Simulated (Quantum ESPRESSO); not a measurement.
# Bands by layer and vacuum level of monolayer H-MoS2, part 6 of 11

Aim: the bands that angle-resolved photoemission would see on monolayer H-MoS2, and the vacuum level.

What experiments report for this system:
- Band energy, valence band maximum at K above that at Gamma: 0.16 eV (scanning tunnelling spectroscopy; monolayer grown on HOPG; 77 K; Difference of STS thresholds assigned to K and Gamma; monolayer on graphite). “Determination of band alignment in the single-layer MoS2/WSe2 heterojunction”, 2015, pmc:4518320.
- Spin–orbit splitting, valence band splitting at K: 144 meV (ARPES, EDC fit, hv=31 eV; MBE-grown epitaxial monolayer islands on graphene/Ir(111); 20 K; From a fit to the energy distribution curve at K; supported on graphene/Ir(111)). “Narrow photoluminescence peak of epitaxial MoS2 on graphene/Ir(111)”, 2018, arxiv:1809.01886.
- Spin–orbit splitting, valence band splitting at K: 149 meV (nano-ARPES; CVD-grown monolayer transferred onto Au film, annealed in UHV; monolayer transferred onto Au film, substrate interaction renormalizes the bands; not freestanding). “Spectral functions of CVD grown MoS2 monolayers after chemical transfer onto Au surface”, 2020, arxiv:2008.02548.

Quantum ESPRESSO 7.5; DFT, PBE, plane waves, ultrasoft GBRV pseudopotentials, scalar-relativistic (the session's first sound run).

So far. Step 2 (The crystal that the slab is cut from: self-consistent …): At this level the gap is 0.89 eV on the k-mesh of the self-consistent run, which can miss the band edges.

## 8. Bands by layer

The bands are solved at chosen points on the fixed potential, and their plane-wave coefficients give each state's share by layer.

The input, bands.in:

```
&control
  calculation = 'bands'
  prefix = 'pes'
  outdir = './tmp'
  pseudo_dir = './pp'
  verbosity = 'high'
/
&system
  ibrav = 0
  nat = 3
  ntyp = 2
  ecutwfc = 40.0
  ecutrho = 200.0
  occupations = 'smearing'
  nbnd = 21
  smearing = 'fd'
  degauss = 0.00147
/
&electrons
  conv_thr = 3e-09
  mixing_beta = 0.3
  electron_maxstep = 120
  mixing_mode = 'local-TF'
  diago_full_acc = .true.
/
ATOMIC_SPECIES
S 32.0600 s_pbe_v1.4.uspp.F.UPF
Mo 95.9500 mo_pbe_v1.uspp.F.UPF
CELL_PARAMETERS angstrom
 3.168999940 0.000000000 0.000000000
 -1.584499970 2.744433170 0.000000000
 0.000000000 0.000000000 18.130295470
ATOMIC_POSITIONS crystal
S 0.666666670 0.333333330 0.586144250
Mo 0.333333330 0.666666670 0.500000000
S 0.666666670 0.333333330 0.413855750
K_POINTS crystal
48
 0.33333333 0.33333333 0.00000000 1
 0.31666667 0.31666667 0.00000000 1
 0.30000000 0.30000000 0.00000000 1
 0.28333333 0.28333333 0.00000000 1
 0.26666667 0.26666667 0.00000000 1
 0.25000000 0.25000000 0.00000000 1
 ! [... 40 more points ...]
 0.36666667 0.26666667 0.00000000 1
 0.35000000 0.30000000 0.00000000 1
```

Started as:

```
$ OMP_NUM_THREADS=1 mpirun -n 8 pw.x -nk 8 -in bands.in > bands.out
```

Output:

```text
[banner, memory and clock lines left out]
Program PWSCF v.7.5 starts

          URL

     Atomic positions and unit cell read from directory:
     ./tmp/pes.save/

     Message from routine setup:
     using ibrav=0 with symmetry is DISCOURAGED, use correct ibrav instead

     G-vector sticks info

     bravais-lattice index     =            0
     lattice parameter (alat)  =       5.9885  a.u.
     unit-cell volume          =    1064.0851 (a.u.)^3
     number of atoms/cell      =            3
     number of atomic types    =            2
     number of electrons       =        26.00
     number of Kohn-Sham states=           21
     kinetic-energy cutoff     =      40.0000  Ry
     charge density cutoff     =     200.0000  Ry
     Exchange-correlation= SLA  PW   PBE  PBE
                           (   1   4   3   4   0   0   0)

     celldm(1)=   5.988542  celldm(2)=   0.000000  celldm(3)=   0.000000
     celldm(4)=   0.000000  celldm(5)=   0.000000  celldm(6)=   0.000000

     crystal axes: (cart. coord. in units of alat)
               a(1) = (   1.000000   0.000000   0.000000 )
               a(2) = (  -0.500000   0.866025   0.000000 )
               a(3) = (   0.000000   0.000000   5.721141 )

     reciprocal axes: (cart. coord. in units 2 pi/alat)
               b(1) = (  1.000000  0.577351 -0.000000 )
               b(2) = (  0.000000  1.154701  0.000000 )
               b(3) = (  0.000000 -0.000000  0.174790 )

     PseudoPot. # 1 for S  read from file:
     ./pp/s_pbe_v1.4.uspp.F.UPF
     Pseudo is Ultrasoft + core correction, Zval =  6.0
     Generated by new atomic code, or converted to UPF format
     Using radial grid of  907 points,  6 beta functions with:
                l(1) =   0
                l(2) =   0
                l(3) =   1
                l(4) =   1
                l(5) =   2
                l(6) =   2
     Q(r) pseudized with  8 coefficients,  rinner =    1.300   1.300   1.300
                                                       1.300   1.300

     PseudoPot. # 2 for Mo read from file:
     ./pp/mo_pbe_v1.uspp.F.UPF
     Pseudo is Ultrasoft + core correction, Zval = 14.0
     Generated by new atomic code, or converted to UPF format
     Using radial grid of  889 points,  6 beta functions with:
                l(1) =   0
                l(2) =   0
                l(3) =   1
                l(4) =   1
                l(5) =   2
                l(6) =   2
     Q(r) pseudized with  6 coefficients,  rinner =    1.000   1.000   1.000
                                                       1.000   1.000

     atomic species   valence    mass     pseudopotential
     S                 6.00    32.06000     S ( 1.00)
     Mo               14.00    95.95000     Mo( 1.00)

     12 Sym. Ops. (no inversion) found

                                    s                        frac. trans.

      isym =  1     identity

 cryst.   s( 1) = (     1          0          0      )
                  (     0          1          0      )
                  (     0          0          1      )

 cart.    s( 1) = (  1.0000000  0.0000000  0.0000000 )
                  (  0.0000000  1.0000000  0.0000000 )
                  (  0.0000000  0.0000000  1.0000000 )

      isym =  2     180 deg rotation - cart. axis [0,1,0]

 cryst.   s( 2) = (    -1          0          0      )
                  (     1          1          0      )
                  (     0          0         -1      )

 cart.    s( 2) = ( -1.0000000  0.0000000  0.0000000 )
                  (  0.0000000  1.0000000  0.0000000 )
                  (  0.0000000  0.0000000 -1.0000000 )

      isym =  3     120 deg rotation - cryst. axis [0,0,1]

 cryst.   s( 3) = (     0          1          0      )
                  (    -1         -1          0      )
                  (     0          0          1      )

 cart.    s( 3) = ( -0.5000000 -0.8660258  0.0000000 )
                  (  0.8660250 -0.5000000  0.0000000 )
                  (  0.0000000  0.0000000  1.0000000 )

      isym =  4     120 deg rotation - cryst. axis [0,0,-1]

 cryst.   s( 4) = (    -1         -1          0      )
                  (     1          0          0      )
                  (     0          0          1      )

 cart.    s( 4) = ( -0.5000000  0.8660258  0.0000000 )
                  ( -0.8660250 -0.5000000  0.0000000 )
                  (  0.0000000  0.0000000  1.0000000 )

      isym =  5     180 deg rotation - cryst. axis [1,-1,0]

 cryst.   s( 5) = (     0         -1          0      )
[...]
cart.    s( 5) = (  0.5000000 -0.8660258  0.0000000 )
[...]
isym =  6     180 deg rotation - cryst. axis [2,1,0]

 cryst.   s( 6) = (     1          1          0      )
[...]
cart.    s( 6) = (  0.5000000  0.8660258  0.0000000 )
[...]
isym =  7     inv. 180 deg rotation - cart. axis [0,0,1]

 cryst.   s( 7) = (     1          0          0      )
[...]
cart.    s( 7) = (  1.0000000  0.0000000  0.0000000 )
[...]
isym =  8     inv. 180 deg rotation - cart. axis [1,0,0]

 cryst.   s( 8) = (    -1          0          0      )
[...]
cart.    s( 8) = ( -1.0000000  0.0000000  0.0000000 )
[...]
isym =  9     inv.  60 deg rotation - cryst. axis [0,0,1]

 cryst.   s( 9) = (    -1         -1          0      )
[...]
cart.    s( 9) = ( -0.5000000  0.8660258  0.0000000 )
[...]
isym = 10     inv.  60 deg rotation - cryst. axis [0,0,-1]

 cryst.   s(10) = (     0          1          0      )
[...]
cart.    s(10) = ( -0.5000000 -0.8660258  0.0000000 )
[...]
isym = 11     inv. 180 deg rotation - cryst. axis [0,1,0]

 cryst.   s(11) = (     1          1          0      )
                  (     0         -1          0      )
                  (     0          0          1      )

 cart.    s(11) = (  0.5000000  0.8660258  0.0000000 )
                  (  0.8660250 -0.5000000  0.0000000 )
                  (  0.0000000  0.0000000  1.0000000 )

      isym = 12     inv. 180 deg rotation - cryst. axis [1,1,0]

 cryst.   s(12) = (     0         -1          0      )
                  (    -1          0          0      )
                  (     0          0          1      )

 cart.    s(12) = (  0.5000000 -0.8660258  0.0000000 )
                  ( -0.8660250 -0.5000000  0.0000000 )
                  (  0.0000000  0.0000000  1.0000000 )

   Cartesian axes

     site n.     atom                  positions (alat units)
         1        S      tau(   1) = (   0.5000000   0.2886750   3.3534139  )
[...]
k(    6) = (   0.2500000   0.4330129   0.0000000), wk =   0.0416667
        k(    7) = (   0.2333333   0.4041454   0.0000000), wk =   0.0416667
        k(    8) = (   0.2166667   0.3752779   0.0000000), wk =   0.0416667
        k(    9) = (   0.2000000   0.3464103   0.0000000), wk =   0.0416667
        k(   10) = (   0.1833333   0.3175428   0.0000000), wk =   0.0416667
        k(   11) = (   0.1666667   0.2886753   0.0000000), wk =   0.0416667
        k(   12) = (   0.1500000   0.2598077   0.0000000), wk =   0.0416667
        k(   13) = (   0.1333333   0.2309402   0.0000000), wk =   0.0416667
        k(   14) = (   0.1166667   0.2020727   0.0000000), wk =   0.0416667
        k(   15) = (   0.1000000   0.1732052   0.0000000), wk =   0.0416667
        k(   16) = (   0.0833333   0.1443376   0.0000000), wk =   0.0416667
[...]
cryst. coord.
[...]
k(   41) = (   0.4666667   0.0666667   0.0000000), wk =   0.0416667
        k(   42) = (   0.4500000   0.1000000   0.0000000), wk =   0.0416667
        k(   43) = (   0.4333333   0.1333333   0.0000000), wk =   0.0416667
        k(   44) = (   0.4166667   0.1666667   0.0000000), wk =   0.0416667
        k(   45) = (   0.4000000   0.2000000   0.0000000), wk =   0.0416667
        k(   46) = (   0.3833333   0.2333333   0.0000000), wk =   0.0416667
        k(   47) = (   0.3666667   0.2666667   0.0000000), wk =   0.0416667
        k(   48) = (   0.3500000   0.3000000   0.0000000), wk =   0.0416667

     Dense  grid:    50933 G-vectors     FFT dimensions: (  27,  27, 160)

     Smooth grid:    36161 G-vectors     FFT dimensions: (  25,  25, 144)

     Dynamical RAM for                 wfc:       1.46 MB

     Dynamical RAM for     wfc (w. buffer):       1.46 MB

     Dynamical RAM for           str. fact:       1.55 MB

     Dynamical RAM for           local pot:       0.00 MB

     Dynamical RAM for          nlocal pot:       3.75 MB

     Dynamical RAM for                qrad:       2.27 MB

     Dynamical RAM for          rho,v,vnew:       5.00 MB

     Dynamical RAM for           G-vectors:       3.19 MB

     Dynamical RAM for          h,s,v(r/c):       0.08 MB

     Dynamical RAM for          <psi|beta>:       0.02 MB

     Dynamical RAM for                 psi:       2.91 MB

     Dynamical RAM for                hpsi:       2.91 MB

     Dynamical RAM for                spsi:       2.91 MB

     Dynamical RAM for      wfcinit/wfcrot:       2.92 MB

     Dynamical RAM for           addusdens:      18.94 MB

     The potential is recalculated from file :
     ./tmp/pes.save/charge-density

     negative rho (up, down):  2.454E-03 0.000E+00
     Starting wfcs are   21 randomized atomic wfcs

     Band Structure Calculation
     Davidson diagonalization with overlap

     Computing kpt #:     1  of     6 on this pool

     Computing kpt #:     2  of     6 on this pool

     Computing kpt #:     3  of     6 on this pool

     Computing kpt #:     4  of     6 on this pool

     Computing kpt #:     5  of     6 on this pool

     Computing kpt #:     6  of     6 on this pool

     ethr =  1.15E-11,  avg # of iterations = 59.0

     End of band structure calculation

          k = 0.3333 0.5774 0.0000 (  4590 PWs)   bands (ev):

   -61.2470 -35.5044 -35.4598 -35.3443 -12.3658 -12.3069  -5.8582  -5.0282
    -4.5050  -3.9711  -3.3017  -2.5813  -0.4256   1.2965   2.6513   3.1709
     4.5238   6.8370   7.1801   9.1597   9.9994

          k = 0.3167 0.5485 0.0000 (  4600 PWs)   bands (ev):

   -61.2472 -35.5104 -35.4517 -35.3447 -12.3763 -12.3123  -5.8392  -5.1135
    -4.4159  -3.9495  -3.3291  -2.5496  -0.4561   1.3333   2.6620   3.1352
     4.5042   6.7916   7.2779   9.1103   9.8938

          k = 0.3000 0.5196 0.0000 (  4592 PWs)   bands (ev):

   -61.2477 -35.5204 -35.4350 -35.3458 -12.4101 -12.3292  -5.7804  -5.2667
    -4.2473  -3.8883  -3.4008  -2.4622  -0.5428   1.4341   2.6859   3.0272
     4.4527   6.7717   7.4557   8.9612   9.6032

          k = 0.2833 0.4907 0.0000 (  4590 PWs)   bands (ev):

   -61.2487 -35.5279 -35.4158 -35.3477 -12.4697 -12.3578  -5.6807  -5.4039
    -4.1098  -3.7634  -3.4927  -2.3396  -0.6661   1.5688   2.7096   2.8584
     4.3820   6.8288   7.6480   8.7335   9.2191

          k = 0.2667 0.4619 0.0000 (  4578 PWs)   bands (ev):

   -61.2501 -35.5309 -35.3959 -35.3505 -12.5558 -12.3977  -5.5407  -5.5018
    -4.0419  -3.5849  -3.5665  -2.1993  -0.8021   1.6997   2.6544   2.7193
     4.3053   6.9530   7.8201   8.4543   8.8322

          k = 0.2500 0.4330 0.0000 (  4560 PWs)   bands (ev):

   -61.2520 -35.5285 -35.3760 -35.3542 -12.6673 -12.4477  -5.5547  -5.3626
    -4.0217  -3.6644  -3.3358  -2.0528  -0.9317   1.7879   2.4523   2.7038
     4.2324   7.1167   7.8807   8.1425   8.5330

          k = 0.2333 0.4041 0.0000 (  4570 PWs)   bands (ev):

   -61.2543 -35.5206 -35.3588 -35.3565 -12.8014 -12.5063  -5.5642  -5.1500
    -4.0344  -3.7227  -3.0982  -1.9082  -1.0425   1.7945   2.2997   2.6577
     4.1659   7.2476   7.7661   7.8123   8.3358

          k = 0.2167 0.3753 0.0000 (  4566 PWs)   bands (ev):

   -61.2570 -35.5072 -35.3641 -35.3377 -12.9540 -12.5715  -5.5363  -4.9081
    -4.0743  -3.7536  -2.8678  -1.7716  -1.1291   1.7153   2.2192   2.5835
     4.1001   7.1370   7.4764   7.7699   8.1153

          k = 0.2000 0.3464 0.0000 (  4542 PWs)   bands (ev):

[...]
4.0244   6.8381   7.1451   7.7189   8.0932

          k = 0.1833 0.3175 0.0000 (  4546 PWs)   bands (ev):

[...]
3.9278   6.5123   6.8257   7.4556   8.3138

          k = 0.1667 0.2887 0.0000 (  4540 PWs)   bands (ev):

[...]
3.8042   6.1979   6.5233   7.1803   8.3902

          k = 0.1500 0.2598 0.0000 (  4542 PWs)   bands (ev):

[...]
3.6531   5.9053   6.2414   6.9181   8.1834

          k = 0.1333 0.2309 0.0000 (  4524 PWs)   bands (ev):

[...]
3.4788   5.6387   5.9828   6.6749   7.9756

          k = 0.1167 0.2021 0.0000 (  4522 PWs)   bands (ev):

[...]
3.2894   5.4001   5.7499   6.4530   7.7781

          k = 0.1000 0.1732 0.0000 (  4516 PWs)   bands (ev):

[...]
3.0948   5.1905   5.5447   6.2529   7.5978

          k = 0.0833 0.1443 0.0000 (  4522 PWs)   bands (ev):

[...]
2.9059   5.0103   5.3686   6.0743   7.2229

[...]
k = 0.4667 0.3464 0.0000 (  4560 PWs)   bands (ev):

[...]
3.7537   5.8252   7.7849   8.0273   8.5622

          k = 0.4500 0.3753 0.0000 (  4580 PWs)   bands (ev):

[...]
3.7297   5.9103   8.1414   8.2590   8.6078

          k = 0.4333 0.4041 0.0000 (  4576 PWs)   bands (ev):

[...]
3.8637   6.0182   8.5307   8.5543   8.6919

          k = 0.4167 0.4330 0.0000 (  4582 PWs)   bands (ev):

[...]
4.0235   6.1443   8.6747   8.7249   9.0039

          k = 0.4000 0.4619 0.0000 (  4590 PWs)   bands (ev):

   -61.2489 -35.5552 -35.3854 -35.3481 -12.4744 -12.3694  -5.6628  -5.6245
    -4.3452  -3.5143  -3.1397  -2.3550  -0.6661   1.6558   2.8045   2.9348
     4.1834   6.2859   8.3523   8.8206   9.2049

          k = 0.3833 0.4907 0.0000 (  4594 PWs)   bands (ev):

   -61.2482 -35.5407 -35.4089 -35.3467 -12.4339 -12.3455  -5.7161  -5.4830
    -4.3244  -3.4884  -3.4528  -2.4175  -0.5936   1.5362   2.8032   2.9375
     4.3254   6.4402   7.9592   8.9245   9.4684

          k = 0.3667 0.5196 0.0000 (  4590 PWs)   bands (ev):

   -61.2476 -35.5255 -35.4317 -35.3455 -12.3992 -12.3254  -5.7908  -5.2937
    -4.3407  -3.7741  -3.3850  -2.4897  -0.5166   1.4200   2.7141   3.0550
     4.4348   6.6021   7.5978   9.0308   9.7148

          k = 0.3500 0.5485 0.0000 (  4594 PWs)   bands (ev):

   -61.2472 -35.5113 -35.4510 -35.3446 -12.3749 -12.3118  -5.8405  -5.1172
    -4.4286  -3.9339  -3.3266  -2.5536  -0.4523   1.3311   2.6656   3.1390
     4.5019   6.7566   7.3091   9.1206   9.9132

     XML data file, pseudopotentials, collected wavefunctions

                                        0.00s GPU  (     329 calls)
```

It took 12 s on 8 MPI ranks of Arm Neoverse V1, shared host; 97 s of CPU time.

A(k,E), total over k along the path and E. Zero: valence-band maximum.

Ten even steps from '0' (0.02 eV⁻¹) to '9' (5.55 eV⁻¹), each cell a mean:
```
000000121000000001222233441000
332100002211111221122100003433
223443211379998533200122222122
001233456531112555554433322000
222012221000000001100000000222
000000000000000000000000000000
000000000000000000000000000000
000000000000000000000000000000
222000002222222220000000122222
000223343110000112222344210000
000123211123343222344211200000
012201221233543222332222243210
210022114453235443100000002122
221210122334443320122110001322
235433333200000233100122222232
332224421000000002442222222233
200021000000000000013211110012
123422221000000012210122222222
222110001222112210012210123322
000000000000110000000122210000
000000000000000000000000000000
000000000000000000000000000000
```
Columns: k along the path (Å⁻¹) from 0 to 3.13; rows upwards: E (eV) from -7.16 to 4.15.

A(k,E), top over k along the path and E. Zero: valence-band maximum.

Ten even steps from '0' (0.00 eV⁻¹) to '9' (1.70 eV⁻¹), each cell a mean:
```
000000121000000001222222331000
121000001211111221011000002321
222222111379998422100000000112
000111245531112454332100000000
000001221000000001000000000000
000000000000000000000000000000
000000000000000000000000000000
000000000000000000000000000000
000000001111111110000000011100
000111232100000111111233100000
000123211123232223333211200000
012210110122432111233322343210
210012002232123222100000012122
321210022211111210111100001333
235432332100000122100111122232
332123320000000002432211112222
200011000000000000013211100002
123321111000000001100123322222
222110000111111110012110123322
000000000000000000000012210000
000000000000000000000000000000
000000000000000000000000000000
```
Columns: k along the path (Å⁻¹) from 0 to 3.13; rows upwards: E (eV) from -7.16 to 4.15.

A(k,E), middle over k along the path and E. Zero: valence-band maximum.

Ten even steps from '0' (0.01 eV⁻¹) to '9' (1.61 eV⁻¹), each cell a mean:
```
100000231000000001332344552011
565210002211111232133111114875
336986422489998544311256675223
002566688731113577789998875200
664124431000000001111111112566
100000000000000000000000000001
000000000000000000000000000000
210000000001110000000000000012
565200003333233331000000145665
001455552100000113433555311000
000012110124542111255211100000
011101231244544334422222232110
210012116785457764200000001112
011210133478997521233211001210
234333444410001353101222222132
332225541000000014543332333333
100021000000000000012212211001
123433442000000023310011121111
222110002443234431123200012322
000000000001210000000112110000
000000000000000000000000000000
000000000000000000000000000000
```
Columns: k along the path (Å⁻¹) from 0 to 3.13; rows upwards: E (eV) from -7.16 to 4.15.

[end of part 6 of 11]

[Logs are printed without paths, hosts, clocks, repeated set-up lines and the standing remarks that a program may print on its own settings, such as how far it seeks lower states.]

[Hosts, paths, dates, database ids (printed as entryN), source tags and the programs' standing remarks are cut or masked in the printed files.]

[Maps of the electrostatic potential energy from the unnamed code leave out the sawtooth potential of an applied field or a dipole correction, so their vacuum need not be flat; work functions include it.]
